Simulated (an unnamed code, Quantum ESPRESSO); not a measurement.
# N (P6_3/mmc): what goes wrong in a phonon run

Aim: a sound run on N (P6_3/mmc), then inputs with one fault each.

Method: DFT LDA, scalar-relativistic, plane waves, PseudoDojo stringent norm-conserving pseudopotentials, in Quantum ESPRESSO 7.5.

### Step 1. The structure

The structure is hexagonal, space group P6_3/mmc (No. 194). The conventional cell has a = 3.515 Å, b = 3.515 Å, c = 6.833 Å, α = 90.00°, β = 90.00°, γ = 120.00°. Nearest to N lie 1 N at 1.10 Å.

As a file:

```cif
data_structure
_symmetry_space_group_name_H-M 'P 1'
_symmetry_Int_Tables_number 1
_cell_length_a 3.5155
_cell_length_b 3.5155
_cell_length_c 6.8334
_cell_angle_alpha 90.000
_cell_angle_beta 90.000
_cell_angle_gamma 120.000
_cell_volume 73.14
loop_
_atom_site_label
_atom_site_type_symbol
_atom_site_fract_x
_atom_site_fract_y
_atom_site_fract_z
_atom_site_occupancy
N1 N 0.33333 0.66667 0.33034 1
N2 N 0.33333 0.66667 0.16966 1
N3 N 0.66667 0.33333 0.83034 1
N4 N 0.66667 0.33333 0.66966 1
```

### Step 2. Ground state

The response is built on this ground state, so it is converged far tighter than an energy would need. With a gap, occupations are fixed, which also allows the response to an electric field.

scf.in

```
&control
   calculation = 'scf'
   prefix = 'x'
   outdir = './tmp'
   pseudo_dir = './pseudo'
   tprnfor = .true.
   tstress = .true.
/
&system
   ibrav = 0
   nat = 4
   ntyp = 1
   ecutwfc = 84.0
   occupations = 'fixed'
   nbnd = 12
/
&electrons
   conv_thr = 1.0d-12
   mixing_beta = 0.7
   electron_maxstep = 100
/
ATOMIC_SPECIES
 N      14.0070  N.upf
CELL_PARAMETERS angstrom
     3.515473565    0.000000000    0.000000000
    -1.757736785    3.044489412    0.000000000
     0.000000000    0.000000000    6.833398920
ATOMIC_POSITIONS crystal
 N      0.333333333   0.666666667   0.330337501
 N      0.333333333   0.666666667   0.169662499
 N      0.666666667   0.333333333   0.830337501
 N      0.666666667   0.333333333   0.669662499
K_POINTS automatic
 6 6 4 0 0 0
```

On the command line:

```bash
> OMP_NUM_THREADS=1 mpirun -n 4 pw.x -nk 4 -in scf.in > scf.out
```

Log:

```text
[banners, grids, parts of the stress and lines that vanish by symmetry left out]
Program PWSCF v.7.5
     Message from routine setup:
     using ibrav=0 with symmetry is DISCOURAGED, use correct ibrav instead
[...]
kinetic-energy cutoff     =      84.0000  Ry
     charge density cutoff     =     336.0000  Ry
     scf convergence threshold =      1.0E-12
[...]
Exchange-correlation= SLA  PW   NOGX NOGC
                           (   1   4   0   0   0   0   0)
[...]
24 Sym. Ops., with inversion, found (12 have fractional translation)
[...]
number of k points=    21
[...]
End of self-consistent calculation
[...]
highest occupied, lowest unoccupied level (ev):    -4.2143    2.1017
!    total energy              =     -82.81263043 Ry
[...]
convergence has been achieved in   9 iterations
[...]
atom    1 type  1   force =    -0.00000000    0.00000000    0.00002193
     atom    2 type  1   force =    -0.00000000    0.00000000   -0.00002193
     atom    3 type  1   force =     0.00000000   -0.00000000    0.00002193
     atom    4 type  1   force =     0.00000000   -0.00000000   -0.00002193
     Total force =     0.000044     Total SCF correction =     0.000000
[...]
total   stress  (Ry/bohr**3)                   (kbar)     P=       -0.02
[...]
XML data file, charge density, pseudopotentials, collected wavefunctions

   JOB DONE.
```

The job ended after 4 s (4 MPI ranks of AMD EPYC 9R45, shared host).

Numbers from this step:

- volume per atom: 18.28 Å³
- pressure: -0.002 GPa
- gap on the k-mesh: 6.316 eV

The cell stands at -0.002 GPa, close enough for phonons.

### Step 3. Linear response at Γ

At q = 0 one unit cell holds all displacements; symmetry groups them into irreducible representations that are solved one by one. The response to a field gives ε∞ and the Born charges, which polar modes need.

ph.in

```
phonons
&inputph
   prefix = 'x'
   outdir = './tmp'
   fildyn = 'g.dyn'
   tr2_ph = 1.0d-18
   epsil = .true.
/
0.000000000000 0.000000000000 0.000000000000
```

On the command line:

```bash
> OMP_NUM_THREADS=1 mpirun -n 4 ph.x -nk 4 -in ph.in > ph.out
```

Log:

```text
[banners, grids, parts of the stress and lines that vanish by symmetry left out]
[banner, memory and clock lines left out]
Program PHONON v.7.5

     ./tmp/x.save/

     IMPORTANT: XC functional enforced from input :
     Exchange-correlation= PW
                           (   1   4   0   0   0   0   0)
     Any further DFT definition will be discarded
     Please, verify this is what you really want

     G-vector sticks info

     Reading collected, re-writing distributed wavefunctions in ./tmp/

     Number and degeneracy of irreps per q-point
       N         xq(1)         xq(2)         xq(3)   N irreps
       1   0.000000000   0.000000000   0.000000000       8
        1   1   2   2   1   1   2   2

     Calculation of q =    0.0000000   0.0000000   0.0000000

     phonons

     bravais-lattice index     =            0
     lattice parameter (alat)  =       6.6433  a.u.
     unit-cell volume          =     493.5506 (a.u.)^3
     number of atoms/cell      =            4
     number of atomic types    =            1
     kinetic-energy cut-off    =      84.0000  Ry
     charge density cut-off    =     336.0000  Ry
     convergence threshold     =      1.0E-18
     beta                      =       0.7000
     number of iterations used =            4
     Exchange-correlation= PW
                           (   1   4   0   0   0   0   0)

     celldm(1)=    6.64328  celldm(2)=    0.00000  celldm(3)=    0.00000
     celldm(4)=    0.00000  celldm(5)=    0.00000  celldm(6)=    0.00000

     crystal axes: (cart. coord. in units of alat)
               a(1) = (  1.0000  0.0000  0.0000 )
               a(2) = ( -0.5000  0.8660  0.0000 )
               a(3) = (  0.0000  0.0000  1.9438 )

     reciprocal axes: (cart. coord. in units 2 pi/alat)
               b(1) = (  1.0000  0.5774 -0.0000 )
               b(2) = (  0.0000  1.1547  0.0000 )
               b(3) = (  0.0000 -0.0000  0.5145 )

     Atoms inside the unit cell:

     Cartesian axes

     site n.  atom      mass           positions (alat units)
        1  N      14.0070   tau(    1) = (   -0.00000    0.57735    0.64211  )
        2  N      14.0070   tau(    2) = (   -0.00000    0.57735    0.32979  )
        3  N      14.0070   tau(    3) = (    0.50000    0.28868    1.61402  )
        4  N      14.0070   tau(    4) = (    0.50000    0.28868    1.30169  )

     Computing dynamical matrix for
                    q = (   0.0000000   0.0000000   0.0000000 )

     25 Sym.Ops. (with q -> -q+G )

     G cutoff =  375.6167  (  51429 G-vectors)     FFT grid: ( 40, 40, 80)
     number of k points=    21
                       cart. coord. in units 2pi/alat
        k(    1) = (   0.0000000   0.0000000   0.0000000), wk =   0.0138889
        k(    2) = (   0.0000000   0.0000000   0.1286137), wk =   0.0277778
        k(    3) = (   0.0000000   0.0000000  -0.2572273), wk =   0.0138889
        [... further k-points left out ...]

     PseudoPot. # 1 for N  read from file:
     ./pseudo/N.upf
     Pseudo is Norm-conserving + core correction, Zval =  5.0
     Using radial grid of 1058 points,  4 beta functions with:
                l(1) =   0
                l(2) =   0
                l(3) =   1
                l(4) =   1

     Mode symmetry, D_6h(6/mmm) point group:

     Electric field:
     Dielectric constant
     Born effective charges as d Force / d E

     Atomic displacements:
     There are    8 irreducible representations

     Representation     1      1 modes -  To be done

     Representation     2      1 modes -  To be done

     Representation     3      2 modes -  To be done

     Representation     4      2 modes -  To be done

     Representation     5      1 modes -  To be done

     Representation     6      1 modes -  To be done

     Representation     7      2 modes -  To be done

     Representation     8      2 modes -  To be done

     Alpha used in Ewald sum =   2.8000

     Electric Fields Calculation

      iter #   1   av.it.:   6.7
      thresh= 1.000E-02 alpha_mix =  0.700 |ddv_scf|^2 =  5.361E-07

      iter #   2   av.it.:  11.4
      thresh= 7.322E-05 alpha_mix =  0.700 |ddv_scf|^2 =  1.940E-06

      iter #   3   av.it.:   8.6
      thresh= 1.393E-04 alpha_mix =  0.700 |ddv_scf|^2 =  1.685E-09

      iter #   4   av.it.:  11.6
      thresh= 4.104E-06 alpha_mix =  0.700 |ddv_scf|^2 =  5.615E-11

      iter #   5   av.it.:  11.3
      thresh= 7.493E-07 alpha_mix =  0.700 |ddv_scf|^2 =  1.530E-12

      iter #   6   av.it.:  10.4
      thresh= 1.237E-07 alpha_mix =  0.700 |ddv_scf|^2 =  9.746E-14

      iter #   7   av.it.:  10.3
      thresh= 3.122E-08 alpha_mix =  0.700 |ddv_scf|^2 =  1.782E-17

      iter #   8   av.it.:  11.7
      thresh= 4.221E-10 alpha_mix =  0.700 |ddv_scf|^2 =  7.507E-20

     End of electric fields calculation

          Dielectric constant in cartesian axis

          (       1.665655038       0.000000001       0.000000000 )
          (       0.000000001       1.665655039      -0.000000000 )
          (       0.000000000      -0.000000000       2.036053058 )

          Effective charges (d Force / dE) in cartesian axis without acoustic sum rule applied (asr)

           atom    1  N     Mean Z*:        0.00010
      Ex  (        0.00017       -0.00000        0.00000 )
      Ey  (       -0.00000        0.00017        0.00000 )
      Ez  (       -0.00000        0.00000       -0.00006 )
           atom    2  N     Mean Z*:        0.00010
      Ex  (        0.00017       -0.00000       -0.00000 )
      Ey  (       -0.00000        0.00017       -0.00000 )
      Ez  (        0.00000       -0.00000       -0.00006 )
           atom    3  N     Mean Z*:        0.00010
      Ex  (        0.00017       -0.00000        0.00000 )
      Ey  (       -0.00000        0.00017       -0.00000 )
      Ez  (        0.00000        0.00000       -0.00006 )
           atom    4  N     Mean Z*:        0.00010
      Ex  (        0.00017       -0.00000       -0.00000 )
      Ey  (       -0.00000        0.00017        0.00000 )
      Ez  (       -0.00000        0.00000       -0.00006 )

          Effective charges Sum: Mean:        0.00038
              0.00070       -0.00000        0.00000
             -0.00000        0.00070        0.00000
             -0.00000        0.00000       -0.00026

          Effective charges (d Force / dE) in cartesian axis with asr applied:
           atom    1  N     Mean Z*:       -0.00000
      E*x (       -0.00000       -0.00000        0.00000 )
      E*y (       -0.00000       -0.00000        0.00000 )
      E*z (       -0.00000       -0.00000       -0.00000 )
           atom    2  N     Mean Z*:        0.00000
      E*x (       -0.00000       -0.00000       -0.00000 )
      E*y (       -0.00000        0.00000       -0.00000 )
      E*z (        0.00000       -0.00000       -0.00000 )
           atom    3  N     Mean Z*:        0.00000
      E*x (        0.00000        0.00000        0.00000 )
      E*y (        0.00000        0.00000       -0.00000 )
      E*z (        0.00000        0.00000        0.00000 )
           atom    4  N     Mean Z*:        0.00000
      E*x (        0.00000        0.00000       -0.00000 )
      E*y (        0.00000        0.00000        0.00000 )
      E*z (       -0.00000       -0.00000       -0.00000 )

     Representation #   1 mode #   1

     Self-consistent Calculation

      iter #   1   av.it.:   6.9
      thresh= 1.000E-02 alpha_mix =  0.700 |ddv_scf|^2 =  1.468E-06

      iter #   2   av.it.:  10.7
      thresh= 1.212E-04 alpha_mix =  0.700 |ddv_scf|^2 =  7.988E-08

      iter #   3   av.it.:  10.7
      thresh= 2.826E-05 alpha_mix =  0.700 |ddv_scf|^2 =  3.232E-10

      iter #   4   av.it.:  11.0
      thresh= 1.798E-06 alpha_mix =  0.700 |ddv_scf|^2 =  1.490E-11

      iter #   5   av.it.:  10.4
      thresh= 3.860E-07 alpha_mix =  0.700 |ddv_scf|^2 =  3.141E-14

      iter #   6   av.it.:  10.6
      thresh= 1.772E-08 alpha_mix =  0.700 |ddv_scf|^2 =  1.704E-16

[...]
End of self-consistent calculation

     Convergence has been achieved

     Representation #   2 mode #   2

     Self-consistent Calculation

[...]
End of self-consistent calculation

     Convergence has been achieved

     Representation #   3 modes #   3   4

     Self-consistent Calculation

[...]
End of self-consistent calculation

     Convergence has been achieved

     Representation #   4 modes #   5   6

     Self-consistent Calculation

[...]
End of self-consistent calculation

     Convergence has been achieved

     Representation #   5 mode #   7

     Self-consistent Calculation

[...]
End of self-consistent calculation

     Convergence has been achieved

     Representation #   6 mode #   8

     Self-consistent Calculation

[...]
End of self-consistent calculation

     Convergence has been achieved

     Representation #   7 modes #   9  10

     Self-consistent Calculation

[...]
End of self-consistent calculation

     Convergence has been achieved

     Representation #   8 modes #  11  12

     Self-consistent Calculation

      iter #   1   av.it.:   6.7
      thresh= 1.000E-02 alpha_mix =  0.700 |ddv_scf|^2 =  4.572E-08

      iter #   2   av.it.:  12.3
      thresh= 2.138E-05 alpha_mix =  0.700 |ddv_scf|^2 =  3.458E-10

      iter #   3   av.it.:  12.6
      thresh= 1.860E-06 alpha_mix =  0.700 |ddv_scf|^2 =  1.870E-11

      iter #   4   av.it.:  12.2
      thresh= 4.325E-07 alpha_mix =  0.700 |ddv_scf|^2 =  2.391E-14

      iter #   5   av.it.:  12.4
      thresh= 1.546E-08 alpha_mix =  0.700 |ddv_scf|^2 =  7.570E-17

      iter #   6   av.it.:  12.0
      thresh= 8.700E-10 alpha_mix =  0.700 |ddv_scf|^2 =  3.710E-18

      iter #   7   av.it.:  12.3
      thresh= 1.926E-10 alpha_mix =  0.700 |ddv_scf|^2 =  3.834E-21

     End of self-consistent calculation

     Convergence has been achieved

     Number of q in the star =    1
     List of q in the star:
          1   0.000000000   0.000000000   0.000000000

          Dielectric constant in cartesian axis

          (       1.665655038       0.000000001       0.000000000 )
          (       0.000000001       1.665655039      -0.000000000 )
          (       0.000000000      -0.000000000       2.036053058 )

          Effective charges (d Force / dE) in cartesian axis without acoustic sum rule applied (asr)

           atom    1  N     Mean Z*:        0.00010
      Ex  (        0.00017       -0.00000        0.00000 )
      Ey  (       -0.00000        0.00017        0.00000 )
      Ez  (       -0.00000        0.00000       -0.00006 )
           atom    2  N     Mean Z*:        0.00010
      Ex  (        0.00017       -0.00000       -0.00000 )
      Ey  (       -0.00000        0.00017       -0.00000 )
      Ez  (        0.00000       -0.00000       -0.00006 )
           atom    3  N     Mean Z*:        0.00010
      Ex  (        0.00017       -0.00000        0.00000 )
      Ey  (       -0.00000        0.00017       -0.00000 )
      Ez  (        0.00000        0.00000       -0.00006 )
           atom    4  N     Mean Z*:        0.00010
      Ex  (        0.00017       -0.00000       -0.00000 )
      Ey  (       -0.00000        0.00017        0.00000 )
      Ez  (       -0.00000        0.00000       -0.00006 )

          Effective charges Sum: Mean:        0.00038
              0.00070       -0.00000        0.00000
             -0.00000        0.00070        0.00000
             -0.00000        0.00000       -0.00026

          Effective charges (d Force / dE) in cartesian axis with asr applied:
           atom    1  N     Mean Z*:       -0.00000
      E*x (       -0.00000       -0.00000        0.00000 )
      E*y (       -0.00000       -0.00000        0.00000 )
      E*z (       -0.00000       -0.00000       -0.00000 )
           atom    2  N     Mean Z*:        0.00000
      E*x (       -0.00000       -0.00000       -0.00000 )
      E*y (       -0.00000        0.00000       -0.00000 )
      E*z (        0.00000       -0.00000       -0.00000 )
           atom    3  N     Mean Z*:        0.00000
      E*x (        0.00000        0.00000        0.00000 )
      E*y (        0.00000        0.00000       -0.00000 )
      E*z (        0.00000        0.00000        0.00000 )
           atom    4  N     Mean Z*:        0.00000
      E*x (        0.00000        0.00000       -0.00000 )
      E*y (        0.00000        0.00000        0.00000 )
      E*z (       -0.00000       -0.00000       -0.00000 )

     Diagonalizing the dynamical matrix

     q = (    0.000000000   0.000000000   0.000000000 )

 **************************************************************************
     freq (    1) =      -2.113342 [THz] =     -70.493495 [cm-1]
     freq (    2) =      -2.113342 [THz] =     -70.493495 [cm-1]
     freq (    3) =       0.033132 [THz] =       1.105165 [cm-1]
     freq (    4) =       0.033132 [THz] =       1.105165 [cm-1]
     freq (    5) =       0.049355 [THz] =       1.646305 [cm-1]
     freq (    6) =       2.461457 [THz] =      82.105362 [cm-1]
     freq (    7) =       2.461457 [THz] =      82.105362 [cm-1]
     freq (    8) =       2.828124 [THz] =      94.336060 [cm-1]
     freq (    9) =       3.234390 [THz] =     107.887637 [cm-1]
     freq (   10) =       3.234390 [THz] =     107.887637 [cm-1]
     freq (   11) =      70.853091 [THz] =    2363.404712 [cm-1]
     freq (   12) =      70.910146 [THz] =    2365.307867 [cm-1]
 **************************************************************************

     Mode symmetry, D_6h(6/mmm) point group:

     freq (   1-   2) =        -70.5  [cm-1]   --> E_2u
     freq (   3-   4) =          1.1  [cm-1]   --> E_1u            I
     freq (   5-   5) =          1.6  [cm-1]   --> A_2u            I
     freq (   6-   7) =         82.1  [cm-1]   --> E_2g            R
     freq (   8-   8) =         94.3  [cm-1]   --> B_1g
     freq (   9-  10) =        107.9  [cm-1]   --> E_1g            R
     freq (  11-  11) =       2363.4  [cm-1]   --> A_1g            R
     freq (  12-  12) =       2365.3  [cm-1]   --> B_2u
```

Wall time 73 s (4 MPI ranks); 4.8 min of CPU time.

Numbers from this step:

```yaml
miss_of_the_charge_sum_rule: 6.80e-4 e
largest_acoustic_frequency_at_the_zone_centre_before_the_sum_rule: 1.65 cm⁻¹
highest_optical_zone_centre_mode_no_lo_to_term: 2365 cm⁻¹
lowest_optical_zone_centre_mode: -70.49 cm⁻¹
mean_high_frequency_dielectric_constant: 1.789
```

(Continued in part 2 of 2.)

[Host names and launcher messages were left out of these logs when they were recorded.]

[Logs are printed without paths, hosts, clocks, repeated set-up lines and the standing remarks that a program may print on its own settings, such as how far it seeks lower states.]

[Hosts, paths, dates, database ids (printed as entryN), source tags and the programs' standing remarks are cut or masked in the printed files.]
